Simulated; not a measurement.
# Sn_Ti in TiAl2O5 (Cmcm), charge −1

How does the lattice of TiAl2O5 (Cmcm) respond to Sn_Ti at charge −1, and which states lie at the filling edge? The model is a cell of 96 host atoms with 1 Ti taken out and 1 Sn put in.

Main program and level: unnamed code; plane-wave PAW DFT, LDA; relaxation and single points of a defect supercell at fixed charge in a uniform background.

## (1) The structure

The cell holds 96 atoms: 11 Ti, 24 Al, 60 O and 1 Sn. Cell: a = 10.722 Å, b = 9.935 Å, c = 9.542 Å, α = 90.0°, β = 90.0°, γ = 111.1°. It derives from TiAl2O5 (space group Cmcm). Nearest the centre at fractional (0.438, 0.314, 0.250): Sn33 at 0.00 Å, O43 at 1.82 Å, O47 at 1.82 Å, O45 at 1.93 Å, O13 at 1.93 Å, O42 at 2.11 Å, O39 at 2.11 Å, Al37 at 2.95 Å. The cell carries charge −1.

The host's dielectric constants go in as inputs: (4.01, 4.02, 4.40) for the electrons alone, (10.08, 9.29, 21.40) with the ions, computed on the host (DFPT, LDA).

The cell's shortest repeat is 9.5 Å.

The run is spin-polarised, with the moment locked to 1 μB.

## (2) Geometry, LDA

Each atom starts 0.08 Å or so off its site in a random direction: a symmetric start keeps its symmetry, and would miss off-centre moves and Jahn–Teller distortions. Forces are taken at the zone centre alone. The cell holds 1 electron more than the neutral one, with a uniform background that keeps it neutral on the whole. The electron count is odd, so at least one spin is unpaired; this run locks the moment at 1 μB.

Contents of qm1_M1.relax/input.yaml:

```yaml
crystal:
  lattice:
    - [-10.72172113, 0.0, 0.0]
    - [3.57390704, -9.27001455, 0.0]
    - [0.0, 0.0, 9.54202632]
  atoms:
    - { symbol: Ti, position: [0.10454688, 0.31364065, 0.25] }
    - { symbol: Ti, position: [0.22878645, 0.18635935, 0.75] }
    - { symbol: Al, position: [0.11984993, 0.35954978, 0.94355071] }
    - { symbol: Al, position: [0.21348341, 0.14045022, 0.05644929] }
    - { symbol: Al, position: [0.11984993, 0.35954978, 0.55644929] }
    - { symbol: Al, position: [0.21348341, 0.14045022, 0.44355071] }
    - { symbol: O, position: [0.06245435, 0.18736305, 0.06644794] }
    - { symbol: O, position: [0.27087898, 0.31263695, 0.93355206] }
    - { symbol: O, position: [0.27087898, 0.31263695, 0.56644794] }
    - { symbol: O, position: [0.06245435, 0.18736305, 0.43355206] }
    - { symbol: O, position: [0.15167361, 0.45502082, 0.11767617] }
[... 1 atom line left out ...]
    - { symbol: O, position: [0.24476277, 0.23428832, 0.25] }
[... 1 atom line left out ...]
    - { symbol: O, position: [0.15167361, 0.45502082, 0.38232383] }
[... 11 atom lines left out ...]
    - { symbol: O, position: [0.15167361, 0.95502082, 0.11767617] }
[... 3 atom lines left out ...]
    - { symbol: O, position: [0.15167361, 0.95502082, 0.38232383] }
[... 1 atom line left out ...]
    - { symbol: Sn, position: [0.43788022, 0.31364065, 0.25] }
[... 1 atom line left out ...]
    - { symbol: Al, position: [0.45318326, 0.35954978, 0.94355071] }
    - { symbol: Al, position: [0.54681674, 0.14045022, 0.05644929] }
    - { symbol: Al, position: [0.45318326, 0.35954978, 0.55644929] }
    - { symbol: Al, position: [0.54681674, 0.14045022, 0.44355071] }
    - { symbol: O, position: [0.39578768, 0.18736305, 0.06644794] }
    - { symbol: O, position: [0.60421232, 0.31263695, 0.93355206] }
    - { symbol: O, position: [0.60421232, 0.31263695, 0.56644794] }
    - { symbol: O, position: [0.39578768, 0.18736305, 0.43355206] }
    - { symbol: O, position: [0.48500694, 0.45502082, 0.11767617] }
[... 1 atom line left out ...]
    - { symbol: O, position: [0.57809611, 0.23428832, 0.25] }
[... 1 atom line left out ...]
    - { symbol: O, position: [0.48500694, 0.45502082, 0.38232383] }
    - { symbol: O, position: [0.51499306, 0.04497918, 0.61767617] }
[... 3 atom lines left out ...]
    - { symbol: Al, position: [0.54681674, 0.64045022, 0.05644929] }
[... 1 atom line left out ...]
    - { symbol: Al, position: [0.54681674, 0.64045022, 0.44355071] }
    - { symbol: O, position: [0.39578768, 0.68736305, 0.06644794] }
[... 2 atom lines left out ...]
    - { symbol: O, position: [0.39578768, 0.68736305, 0.43355206] }
    - { symbol: O, position: [0.48500694, 0.95502082, 0.11767617] }
    - { symbol: O, position: [0.51499306, 0.54497918, 0.88232383] }
    - { symbol: O, position: [0.57809611, 0.73428832, 0.25] }
[... 1 atom line left out ...]
    - { symbol: O, position: [0.48500694, 0.95502082, 0.38232383] }
    - { symbol: O, position: [0.51499306, 0.54497918, 0.61767617] }
    - { symbol: Ti, position: [0.77121355, 0.31364065, 0.25] }
[... 1 atom line left out ...]
    - { symbol: Al, position: [0.78651659, 0.35954978, 0.94355071] }
[... 1 atom line left out ...]
    - { symbol: Al, position: [0.78651659, 0.35954978, 0.55644929] }
[... 1 atom line left out ...]
    - { symbol: O, position: [0.72912102, 0.18736305, 0.06644794] }
[... 2 atom lines left out ...]
    - { symbol: O, position: [0.72912102, 0.18736305, 0.43355206] }
    - { symbol: O, position: [0.81834027, 0.45502082, 0.11767617] }
[... 3 atom lines left out ...]
    - { symbol: O, position: [0.81834027, 0.45502082, 0.38232383] }
[... 7 atom lines left out ...]
    - { symbol: O, position: [0.72912102, 0.68736305, 0.06644794] }
[... 2 atom lines left out ...]
    - { symbol: O, position: [0.72912102, 0.68736305, 0.43355206] }
[... 5 atom lines left out ...]
    - { symbol: O, position: [0.84832639, 0.54497918, 0.61767617] }
  host:
    repeats: [3, 2, 1]
    atoms:
      - { symbol: Ti, position: [0.31364065, 0.6272813, 0.25] }
      - { symbol: Ti, position: [0.68635935, 0.3727187, 0.75] }
      # ... 14 more atoms of the perfect host
total_charge: -1
basis:
  ecutwfc: 420
  xc_grid: 2
hamiltonian:
  xc: lda
kpoints:
  mp_grid: { grid: [1, 1, 1] }
magnetization:
  spin_polarized: true
  initial_magnetization: 1
  spin_locking: { lock_magnetization: hard }
scf:
  occupations: { method: fixed }
  max_iter: 60
output:
  forces: true
  charged_corrections:
    epsilon: [4.01, 4.02, 4.4]
    static_epsilon: [10.08, 9.29, 21.4]
    defect_position: [0.438488, 0.315463, 0.25]
relax:
  f_tol: 0.02
  max_steps: 80
  random_displacement: { amplitude: 0.08, seed: 4252 }
checkpoint:
  write: "../qm1_M1.relax.run"
  compress: false
  write_wavefunctions: true
  write_every: 100000
```

Run with:

```sh
$ dft run input.yaml --threads 4 --pin off --max-ram 6594MiB --backend cpu --events-out ev --progress --plain --runs-dir out
```

Numbers of over 12 decimals in the logs are rounded to 6 here.

Output:

```text
[... repeated set-up lines and file paths are left out, and long positions are rounded to six places ...]
Engine: dft, aarch64-unknown-linux-gnu
Pseudopotentials: kind: paw
Pseudopotential: Ti, paw, valence charge 12, recommended cutoff 420 eV (normal), Ti.paw
Pseudopotential: Al, paw, valence charge 3, recommended cutoff 420 eV (normal), Al.paw
Pseudopotential: O, paw, valence charge 6, recommended cutoff 420 eV (normal), O.paw
Pseudopotential: Sn, paw, valence charge 14, recommended cutoff 420 eV (normal), Sn.paw
Functional definition: SPW92
  exchange = slater_x
  correlation = pw_c
Crystal: 96 atoms, lattice volume = 948.387 Å³
Basis set: ecut = 420 eV, 18519 PW (Γ), exchange–correlation on 144×144×128 points (8 copies of the dense FFT grid, shifted against one another)
Bands: 386, of which v1, the nominal top of the filled ones, is band 290 counted from 1 (289 counted from 0)
Symmetry: 1 space group operations
k-points: 1
Non-local potential: Ti, projectors of the file, l = 0: 3, l = 1: 2, l = 2: 3, l = 3: 1
Non-local potential: Al, projectors of the file, l = 0: 2, l = 1: 2, l = 2: 1
Non-local potential: O, projectors of the file, l = 0: 2, l = 1: 2, l = 2: 1
Non-local potential: Sn, projectors of the file, l = 0: 2, l = 1: 2, l = 2: 2, l = 3: 2
PAW form: soft (Blöchl's): semilocal exchange-correlation on the pseudo side does not see the compensation charge
PAW frozen core: Ti, regenerated for the run's functional, and the local potential with it (the file was generated under x = pbe(κ = 0.804, μ = 0.219515), c = pbe(β = 0.066725))
PAW frozen core: Al, regenerated for the run's functional, and the local potential with it (the file was generated under x = pbe(κ = 0.804, μ = 0.219515), c = pbe(β = 0.066725))
PAW frozen core: O, regenerated for the run's functional, and the local potential with it (the file was generated under x = pbe(κ = 0.804, μ = 0.219515), c = pbe(β = 0.066725))
PAW frozen core: Sn, regenerated for the run's functional, and the local potential with it (the file was generated under x = pbe(κ = 0.804, μ = 0.219515), c = pbe(β = 0.066725))
PAW one-centre angular grid: Ti, 590 points (default); XC on 64 Gauss nodes
PAW one-centre angular grid: Al, 110 points (default); XC on 64 Gauss nodes
PAW one-centre angular grid: O, 110 points (default); XC on 64 Gauss nodes
PAW one-centre angular grid: Sn, 590 points (default); XC on 64 Gauss nodes
Initial density: superposition of atomic densities (chi_scale 0.1, normalization cell, long waves kept (reshape's long-wave potential 0.10 eV rms))
Starting moments: Σ|m| = 1 μB on 96 of 96 sites
Initial wavefunctions: pseudopotential atomic-orbital guess
Functional: x = slater, c = lda
SCF iter   1: F=—  HF=-78620.807161 eV  |F-HF|=—  |Δ(HF+E_count)|=         —  Δρ=4.57e-2 (↑4.57e-2 ↓4.46e-2)  dr2=1.06e2  dr2_m=1.03e-1  M=1.000 μB ∫|m|=1.034 μB  β_m=0.30  ethr=3.10e-3  ⟨swp⟩=5.0  Hψ=2386  notcnv=0  defer=182
preconditioner: auto → Resta (q_TF=auto, 2.513 Å⁻¹)  ε∞=4.9  [insulator: Δε(μ)=0.175 eV  Ē_g=13.490 eV  n_scr=250 (ndim 8)  ℏωp=26.7 eV  f_vac=0.000  ε∞_Penn≈4.9]
spin=Collinear: Resta preconditioning applied to the charge; magnetization (m = ρ↑ − ρ↓) channel mixes plain (no charge-response kernel on spin).
SCF iter   2: F=—  HF=-78599.272847 eV  |F-HF|=—  |Δ(HF+E_count)|=    2.15e1  Δρ=2.79e-2 (↑2.79e-2 ↓2.74e-2)  dr2=3.80e1  dr2_m=8.78e-2  M=1.000 μB ∫|m|=1.067 μB  β_m=0.49  ethr=3.10e-3  ⟨swp⟩=2.0  Hψ=1232  notcnv=0  defer=180
SCF iter   3: F=—  HF=-78589.339842 eV  |F-HF|=—  |Δ(HF+E_count)|=    9.93e0  Δρ=2.46e-2 (↑2.46e-2 ↓1.56e-2)  dr2=1.90e1  dr2_m=5.01e-1  M=1.000 μB ∫|m|=1.257 μB  β_m=0.44  ethr=3.10e-3  ⟨swp⟩=3.5  Hψ=1602  notcnv=0  defer=184
SCF iter   4: F=—  HF=-78587.162731 eV  |F-HF|=—  |Δ(HF+E_count)|=    2.18e0  Δρ=1.16e-2 (↑1.16e-2 ↓7.99e-3)  dr2=3.59e0  dr2_m=1.14e-1  M=1.000 μB ∫|m|=1.132 μB  β_m=0.50  ethr=3.10e-3  ⟨swp⟩=3.0  Hψ=1965  notcnv=0  defer=184
SCF iter   5: F=—  HF=-78586.958180 eV  |F-HF|=—  |Δ(HF+E_count)|=   2.05e-1  Δρ=1.60e-2 (↑1.60e-2 ↓4.71e-3)  dr2=6.28e0  dr2_m=4.19e-1  M=1.000 μB ∫|m|=1.177 μB  β_m=0.41  ethr=6.20e-4  ⟨swp⟩=3.5  Hψ=1684  notcnv=0  defer=188
SCF iter   6: F=—  HF=-78586.630762 eV  |F-HF|=—  |Δ(HF+E_count)|=   3.27e-1  Δρ=7.19e-3 (↑7.19e-3 ↓2.55e-3)  dr2=1.24e0  dr2_m=9.04e-2  M=1.000 μB ∫|m|=1.160 μB  β_m=0.36  ethr=6.20e-4  ⟨swp⟩=3.0  Hψ=1966  notcnv=0  defer=185
SCF iter   7: F=—  HF=-78586.537881 eV  |F-HF|=—  |Δ(HF+E_count)|=   9.29e-2  Δρ=4.32e-3 (↑4.32e-3 ↓1.51e-3)  dr2=4.65e-1  dr2_m=3.38e-2  M=1.000 μB ∫|m|=1.157 μB  β_m=0.34  ethr=2.14e-4  ⟨swp⟩=3.5  Hψ=1022  notcnv=0  defer=186
SCF iter   8: F=—  HF=-78586.520117 eV  |F-HF|=—  |Δ(HF+E_count)|=   1.78e-2  Δρ=2.75e-3 (↑2.75e-3 ↓1.00e-3)  dr2=1.67e-1  dr2_m=1.57e-2  M=1.000 μB ∫|m|=1.158 μB  β_m=0.49  ethr=8.04e-5  ⟨swp⟩=3.5  Hψ=711  notcnv=0  defer=188
SCF iter   9: F=—  HF=-78586.528348 eV  |F-HF|=—  |Δ(HF+E_count)|=   8.23e-3  Δρ=4.00e-3 (↑4.00e-3 ↓6.15e-4)  dr2=3.38e-1  dr2_m=3.17e-2  M=1.000 μB ∫|m|=1.169 μB  β_m=0.46  ethr=2.89e-5  ⟨swp⟩=4.0  Hψ=1023  notcnv=0  defer=189
SCF iter  10: F=—  HF=-78586.517849 eV  |F-HF|=—  |Δ(HF+E_count)|=   1.05e-2  Δρ=7.65e-4 (↑7.65e-4 ↓3.76e-4)  dr2=1.76e-2  dr2_m=7.32e-4  M=1.000 μB ∫|m|=1.158 μB  β_m=0.46  ethr=2.89e-5  ⟨swp⟩=2.5  Hψ=799  notcnv=0  defer=187
SCF iter  11: F=—  HF=-78586.518695 eV  |F-HF|=—  |Δ(HF+E_count)|=   8.46e-4  Δρ=9.59e-4 (↑9.59e-4 ↓2.22e-4)  dr2=2.08e-2  dr2_m=1.83e-3  M=1.000 μB ∫|m|=1.159 μB  β_m=0.39  ethr=3.04e-6  ⟨swp⟩=3.5  Hψ=895  notcnv=0  defer=189
SCF iter  12: F=—  HF=-78586.518323 eV  |F-HF|=—  |Δ(HF+E_count)|=   3.72e-4  Δρ=6.25e-4 (↑6.25e-4 ↓1.48e-4)  dr2=9.30e-3  dr2_m=7.51e-4  M=1.000 μB ∫|m|=1.160 μB  β_m=0.44  ethr=3.04e-6  ⟨swp⟩=2.5  Hψ=604  notcnv=0  defer=189
SCF iter  13: F=—  HF=-78586.519734 eV  |F-HF|=—  |Δ(HF+E_count)|=   1.41e-3  Δρ=1.87e-4 (↑1.87e-4 ↓6.57e-5)  dr2=9.37e-4  dr2_m=6.21e-5  M=1.000 μB ∫|m|=1.161 μB  β_m=0.45  ethr=1.61e-6  ⟨swp⟩=2.0  Hψ=775  notcnv=0  defer=187
SCF iter  14: F=—  HF=-78586.519741 eV  |F-HF|=—  |Δ(HF+E_count)|=   6.65e-6  Δρ=1.10e-4 (↑1.10e-4 ↓3.60e-5)  dr2=2.63e-4  dr2_m=2.20e-5  M=1.000 μB ∫|m|=1.161 μB  β_m=0.41  ethr=1.62e-7  ⟨swp⟩=2.0  Hψ=827  notcnv=0  defer=188
SCF iter  15: F=—  HF=-78586.519731 eV  |F-HF|=—  |Δ(HF+E_count)|=   9.32e-6  Δρ=3.99e-5 (↑3.99e-5 ↓2.00e-5)  dr2=3.95e-5  dr2_m=3.12e-6  M=1.000 μB ∫|m|=1.161 μB  β_m=0.40  ethr=4.54e-8  ⟨swp⟩=2.5  Hψ=881  notcnv=0  defer=187
[...]
[... the SCF cycles and remarks between the steps are left out from here to the last step ...]
relax step   2: F+E_penalty+E_count = -78590.79656185 eV  Δ(F+E_penalty+E_count) = -4.277e0 eV  max|allowed force component| = 2.029e0 eV/Å  Δτ_max = 0.1202 Å  (9 SCF iters, dr2 threshold 1.00e-4 eV, accepted)
relax step   3: F+E_penalty+E_count = -78592.96677113 eV  Δ(F+E_penalty+E_count) = -2.170e0 eV  max|allowed force component| = 2.887e-1 eV/Å  Δτ_max = 0.1072 Å  (10 SCF iters, dr2 threshold 1.00e-4 eV, accepted)
relax step   4: F+E_penalty+E_count = -78592.99789285 eV  Δ(F+E_penalty+E_count) = -3.112e-2 eV  max|allowed force component| = 7.461e-2 eV/Å  Δτ_max = 0.0239 Å  (9 SCF iters, dr2 threshold 5.21e-6 eV, accepted)
relax step   5: F+E_penalty+E_count = -78592.99966808 eV  Δ(F+E_penalty+E_count) = -1.775e-3 eV  max|allowed force component| = 3.498e-2 eV/Å  Δτ_max = 0.0055 Å  (10 SCF iters, accepted)
SCF iter   1: F=—  HF=-78592.998140 eV  |F-HF|=—  |Δ(HF+E_count)|=         —  Δρ=5.28e-5 (↑5.28e-5 ↓5.15e-5)  dr2=7.57e-5  dr2_m=6.22e-7  M=1.000 μB ∫|m|=1.171 μB  β_m=0.30  ethr=1.20e-7  ⟨swp⟩=4.0  Hψ=1479  notcnv=0  defer=168
SCF iter   2: F=—  HF=-78592.999767 eV  |F-HF|=—  |Δ(HF+E_count)|=   1.63e-3  Δρ=3.52e-5 (↑3.52e-5 ↓3.49e-5)  dr2=3.48e-5  dr2_m=1.73e-7  M=1.000 μB ∫|m|=1.171 μB  β_m=0.51  ethr=1.31e-8  ⟨swp⟩=2.0  Hψ=798  notcnv=0  defer=166
SCF iter   3: F=—  HF=-78592.999761 eV  |F-HF|=—  |Δ(HF+E_count)|=   6.30e-6  Δρ=5.36e-5 (↑5.36e-5 ↓1.57e-5)  dr2=7.53e-5  dr2_m=4.67e-6  M=1.000 μB ∫|m|=1.171 μB  β_m=0.41  ethr=6.01e-9  ⟨swp⟩=2.0  Hψ=1095  notcnv=0  defer=166  recentre
SCF iter   4: F=—  HF=-78592.999756 eV  |F-HF|=—  |Δ(HF+E_count)|=   5.17e-6  Δρ=1.42e-5 (↑1.42e-5 ↓6.74e-6)  dr2=6.41e-6  dr2_m=2.49e-7  M=1.000 μB ∫|m|=1.171 μB  β_m=0.39  ethr=6.01e-9  ⟨swp⟩=2.0  Hψ=1085  notcnv=0  defer=166
SCF iter   5: F=—  HF=-78592.999755 eV  |F-HF|=—  |Δ(HF+E_count)|=   5.30e-7  Δρ=6.00e-6 (↑6.00e-6 ↓3.67e-6)  dr2=1.10e-6  dr2_m=4.07e-8  M=1.000 μB ∫|m|=1.171 μB  β_m=0.41  ethr=1.11e-9  ⟨swp⟩=2.0  Hψ=747  notcnv=0  defer=166
SCF iter   6: F=—  HF=-78592.999755 eV  |F-HF|=—  |Δ(HF+E_count)|=   1.40e-7  Δρ=3.46e-6 (↑3.46e-6 ↓2.02e-6)  dr2=3.56e-7  dr2_m=1.48e-8  M=1.000 μB ∫|m|=1.171 μB  β_m=0.43  ethr=1.90e-10  ⟨swp⟩=2.0  Hψ=1034  notcnv=0  defer=166
SCF iter   7: F=—  HF=-78592.999755 eV  |F-HF|=—  |Δ(HF+E_count)|=   3.73e-8  Δρ=2.21e-6 (↑2.21e-6 ↓1.21e-6)  dr2=1.57e-7  dr2_m=5.39e-9  M=1.000 μB ∫|m|=1.171 μB  β_m=0.40  ethr=6.16e-11  ⟨swp⟩=2.0  Hψ=1147  notcnv=0  defer=166
SCF iter   8: F=-78592.999755 eV  HF=-78592.999755 eV  |F-HF|=7.29e-9  |Δ(HF+E_count)|=   1.59e-8  Δρ=7.18e-7 (↑7.18e-7 ↓5.63e-7)  dr2=1.62e-8  dr2_m=4.40e-10  M=1.000 μB ∫|m|=1.171 μB  ethr=1.73e-11  ⟨swp⟩=3.0  Hψ=1818  notcnv=0
SCF 6 converged in 8 iterations: F = -78592.999755 eV  dr2 = 1.62e-8
relax step   6: F+E_penalty+E_count = -78592.99975510 eV  Δ(F+E_penalty+E_count) = -8.702e-5 eV  max|allowed force component| = 4.465e-3 eV/Å  Δτ_max = 0.0024 Å  (8 SCF iters, accepted)
NSCF: frozen V_eff on 1 k-points
the band table was solved once a step of the walk had ended and its energy, with any forces and stress, was formed, with the checks that follow a solve (3505 applications of the Hamiltonian). They found nothing against the state; [...]
SCF converged after 8 iterations
Stability checked in part: among states of this total moment the steps that led to this state did not find it unstable. No probe was made; neither looks for a lower state of another moment (fixed_total_moment; see scf.lower_state_search)
Magnetization: 1.0000 μB (290.0000 up, 289.0000 down)
Absolute magnetization: 1.1648 μB (∫|ρ↑−ρ↓|, with the PAW one-centre terms)
Spin contamination: 0.0011 ħ² per cell (⟨S²⟩ above its minimum at these occupations)
Per-site moments (μB) at R_I (Å): [(0.039309, 0.751672), (0.078301, 0.755895), (0.000182776, 0.746810), [... 93 left out ...]
Free energy (F): -78592.999755 eV
Harris-Foulkes:  -78592.999755 eV  (|F-HF|=7.29e-9)
Internal energy: -78592.999755 eV  (E = F + TS)
E sigma→0 (E₀):  -78592.999755 eV
Fermi energy:    10.172446 (↑ 10.172446, ↓ 7.056880) eV
--- Per-component energies (eV) ---
  E_band       = -2515.556208
  E_kinetic    = 14506.803809
  E_local      = -36349.738433  (includes V_loc(G=0)·N_el)
  E_nonlocal   = 3293.932041
  E_hartree    = 14232.560289
  E_xc         = -6831.101288
  E_vxc        = -7858.809434  (∫ρ·V_xc dr)
  E_paw        = -34478.670005  (= ΣΔE_a)
  E_vpaw       = -4573.020104  (= ΣTr[D̂ρ^β])
  E_aug_tail   = 0.153526  (compensation charges beyond the density's cutoff)
  E_ewald      = -32978.102532
  E_core_change = 11.162838  (= ΣΔE_core)
  E_smearing   = -0.000000  (= −TS)
  E_closure    = -0.000000  (closes the sum)
  E_deformation_potential = -17.578150  (in the stress; not in F)
  Σ components = -78592.999755   (vs F -78592.999755, Δ=0.00e0)
--- Forces (eV/Å), atoms counted from 1 ---
  atom   1  Ti    -0.00379590    -0.00053372    -0.00036800
  atom   2  Ti     0.00081012     0.00110399     0.00090085
  [... 10 atoms left out ...]
  atom  13  O      0.00154668     0.00230164     0.00035151
  [... 19 atoms left out ...]
  atom  33  Sn    -0.00166951    -0.00446552    -0.00018720
  [... 1 atom left out ...]
  atom  35  Al     0.00000436    -0.00107440     0.00071233
  atom  36  Al     0.00033359    -0.00001672    -0.00033894
  atom  37  Al    -0.00008848    -0.00058273     0.00043790
  [... 1 atom left out ...]
  atom  39  O     -0.00013924     0.00004617     0.00196076
  [... 2 atoms left out ...]
  atom  42  O      0.00042157    -0.00001765    -0.00182173
  atom  43  O     -0.00044922     0.00025813     0.00131822
  [... 1 atom left out ...]
  atom  45  O     -0.00202319     0.00203202     0.00043006
  [... 1 atom left out ...]
  atom  47  O     -0.00005442     0.00084048    -0.00214996
  [... 49 atoms left out ...]
  max |Σ_I F_I| component: 2.65e-5 eV/Å
--- Charged-cell corrections in eV (Makov–Payne, q = -1.000 e, ε = [10.080, 9.290, 21.400]) ---
  F (periodic)     = -78592.999755  (uncorrected; the corrections below are reported, never added to it)
  E_corr1          = +0.154795  (monopole, q²α_M/2ε̄L, of the cell on which ε is isotropic)
  F Makov-Payne    = -78592.844960  (F + E_corr1; no measured alignment; for a localised charge, not one spread in a band: unchecked)
  no potential alignment in this run, which stands beside a crystal: run the host's input off dft write-host-input, and read the two finished runs by dft place-levels (neither reads a slab, a wire or a sheet, whose cell leaves a vacuum)
--- Band table (eV) ---
  k-point 0 ↑: bands = ["-48.4232", "-48.4200", "-48.3722", "-48.3698", [... 378 left out ...] "18.2824", "18.2983", "18.3506", "18.4144"]
  k-point 0 ↓: bands = ["-48.3698", "-48.3664", "-48.2843", "-48.2805", [... 378 left out ...] "18.2865", "18.3084", "18.3548", "18.4195"]
--- Relaxed structure (6 steps of the walk, 6 accepted, 0 SCFs on fresh bases) ---
  F+E_penalty+E_count = -78592.99975510 eV   max|allowed force component| = 4.465e-3 eV/Å
  atoms:
    - { symbol: Ti, position: [0.101177, 0.312811, 0.250473] }
    - { symbol: Ti, position: [0.227849, 0.186815, 0.750471] }
    [... 10 atoms left out ...]
    - { symbol: O, position: [0.233886, 0.225575, 0.250473] }
    [... 19 atoms left out ...]
    - { symbol: Sn, position: [0.436135, 0.311086, 0.250471] }
    [... 1 atom left out ...]
    - { symbol: Al, position: [0.453700, 0.363474, 0.938418] }
    - { symbol: Al, position: [0.547667, 0.138108, 0.055352] }
    - { symbol: Al, position: [0.453704, 0.363478, 0.562523] }
    [... 1 atom left out ...]
    - { symbol: O, position: [0.393463, 0.182744, 0.067778] }
    [... 2 atoms left out ...]
    - { symbol: O, position: [0.393469, 0.182744, 0.433166] }
    - { symbol: O, position: [0.485408, 0.458241, 0.106940] }
    [... 1 atom left out ...]
    - { symbol: O, position: [0.582273, 0.226881, 0.250468] }
    [... 1 atom left out ...]
    - { symbol: O, position: [0.485426, 0.458241, 0.394007] }
    [... 49 atoms left out ...]
```

Wall time 2.5 min (4 threads of Arm Neoverse V1, shared host); peak memory 2.3 GiB.

Relaxation path:

| step | energy less that of the first step (eV) | largest force component (eV/Å) |
| --- | --- | --- |
| 1 | 0.0000 | 4.6953 |
| 2 | -4.2768 | 2.0293 |
| 3 | -6.4470 | 0.2887 |
| 4 | -6.4782 | 0.0746 |
| 5 | -6.4799 | 0.0350 |
| 6 | -6.4800 | 0.0045 |

The atoms that moved most (Å, from the sites as typed, ahead of the random displacement, the mean shift of all atoms taken out):

| atom | dx | dy | dz | length |
| --- | --- | --- | --- | --- |
| O47 | 0.000 | -0.031 | 0.107 | 0.112 |
| O43 | 0.000 | -0.031 | -0.107 | 0.111 |
| O13 | 0.078 | 0.079 | 0.000 | 0.111 |
| O45 | -0.079 | 0.067 | 0.000 | 0.103 |
| Al35 | 0.001 | -0.038 | -0.053 | 0.066 |
| Al37 | 0.001 | -0.038 | 0.053 | 0.066 |
| Ti50 | -0.001 | -0.058 | 0.000 | 0.058 |
| O64 | -0.001 | -0.041 | 0.028 | 0.050 |

The largest force component ends at 0.0045 eV/Å, within the tolerance of 0.02 eV/Å. The energy fell by 6.48 eV, counted from the randomly displaced start.

Neighbours of Sn33 at the end:

| atom | distance (Å) |
| --- | --- |
| O43 | 1.933 |
| O47 | 1.933 |
| O45 | 2.024 |
| O13 | 2.024 |
| O39 | 2.111 |
| O42 | 2.111 |
| Al37 | 3.017 |
| Al35 | 3.017 |
| Al36 | 3.054 |
| Al38 | 3.054 |
| Al6 | 3.058 |
| Al4 | 3.058 |

[end of part 1 of 3]

[Logs are printed without paths, hosts, clocks, repeated set-up lines and the standing remarks that a program may print on its own settings, such as how far it seeks lower states.]

[Hosts, paths, dates, database ids (printed as entryN), source tags and the programs' standing remarks are cut or masked in the printed files.]

[A defect's name tells the site on which it was built; relaxed atoms can leave that site.]

[For some hosts the program warned that the k-mesh of the response run may be too coarse for force constants and the static dielectric constant; such warnings are not shown here.]
